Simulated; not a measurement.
## Yb (Im-3m, 1 atom in the cell): heat capacity C_V against temperature, fitted and tested on a withheld row

This is not the structure that Yb takes at ambient pressure and room temperature (fcc); it is a model or a phase of other conditions.

System: Yb (Im-3m, 1 atom in the cell), 1 Yb in the cell. Cell as run: a = 3.434, b = 3.434, c = 3.434 Å, angles 109.5, 109.5, 109.5°, 1 atoms. From the study “Yb (Im-3m, 1 atom in the cell): from the cell to its phonons”.

Method: DFT PBEsol, scalar-relativistic, plane waves, PAW. Settings shared by all rows: cutoff 420 eV, 16×16×16 k-mesh, 4×4×4 q-mesh, Methfessel-Paxton occupations, smearing width 0.2 eV. The program's warnings: eigensolver not converged. The phonon runs are without spin polarisation, although Yb often carries a moment. The 4f shell is treated without a U, so valence and screening may be off. Spin-orbit coupling is left out, which can matter for the heavy elements here. A phonon run warned that its eigensolver left some bands unconverged in a pass. These are harmonic frequencies at zero temperature: anharmonic shifts, linewidths and thermal expansion are left out.

Harmonic thermodynamic functions per atom, from the density of states. Interpolated from a 4×4×4 q mesh.

The table, with one value held back:

```
temperature (K)  heat capacity C_V (J/mol-atom/K)
              0                              0.00
             50                             18.17
            100                             22.91
            200                             24.41
            300                                 ?
            400                             24.81
            500                             24.86
            600                             24.88
            700                             24.90
            800                             24.91
            900                             24.92
           1000                             24.92
```

Q: Fit the rows given and predict the heat capacity C_V at temperature = 300 K.

**Law.** At high temperature the harmonic heat capacity approaches 3R as C_V = 3R (1 − Θ²/20T² + b/T⁴), a parabola in 1/T², with Θ the second-moment Debye temperature. Only rows above 0.85 × 3R are used. In symbols, C_V = c0 + c1 w + c2 w², w = 10⁴/T², with heat capacity C_V in J/mol-atom/K.

**Fit.** Least squares on 9 rows gives c0 = 24.944, c1 = -2.1678 and c2 = 0.13386.

```
temperature (K)         w  computed     fit  computed − fit
            100         1     22.91  22.910           0.000
            200      0.25     24.41  24.410           0.000
            400    0.0625     24.81  24.809           0.001
            500      0.04     24.86  24.858           0.002
            600  0.027778     24.88  24.884          -0.004
            700  0.020408     24.90  24.900           0.000
            800  0.015625     24.91  24.910           0.000
            900  0.012346     24.92  24.917           0.003
           1000      0.01     24.92  24.922          -0.002
```

The intercept, 24.94, stands against 3R = 24.94 J/(mol K). From the linear term, Θ = √(−20 × 10⁴ c1 / c0) = 132 K.

**Prediction.** At temperature = 300 K, w = 0.11111, so the law predicts 24.705 J/mol-atom/K. The computed value is 24.70 J/mol-atom/K, within one unit of its last digit of the prediction. The row lies between fitted rows, so this is an interpolation. The miss is of the size of the rounding of the printed values.

Run time: 2 min on 8 threads of Arm Neoverse V2, shared host (DFPT phonons, PBEsol, Yb, 1 atom, k-mesh 16×16×16, cutoff 420 eV, q-mesh 4×4×4).

[Logs are printed without paths, hosts, clocks, repeated set-up lines and the standing remarks that a program may print on its own settings, such as how far it seeks lower states.]

[Hosts, paths, dates, database ids (printed as entryN), source tags and the programs' standing remarks are cut or masked in the printed files.]
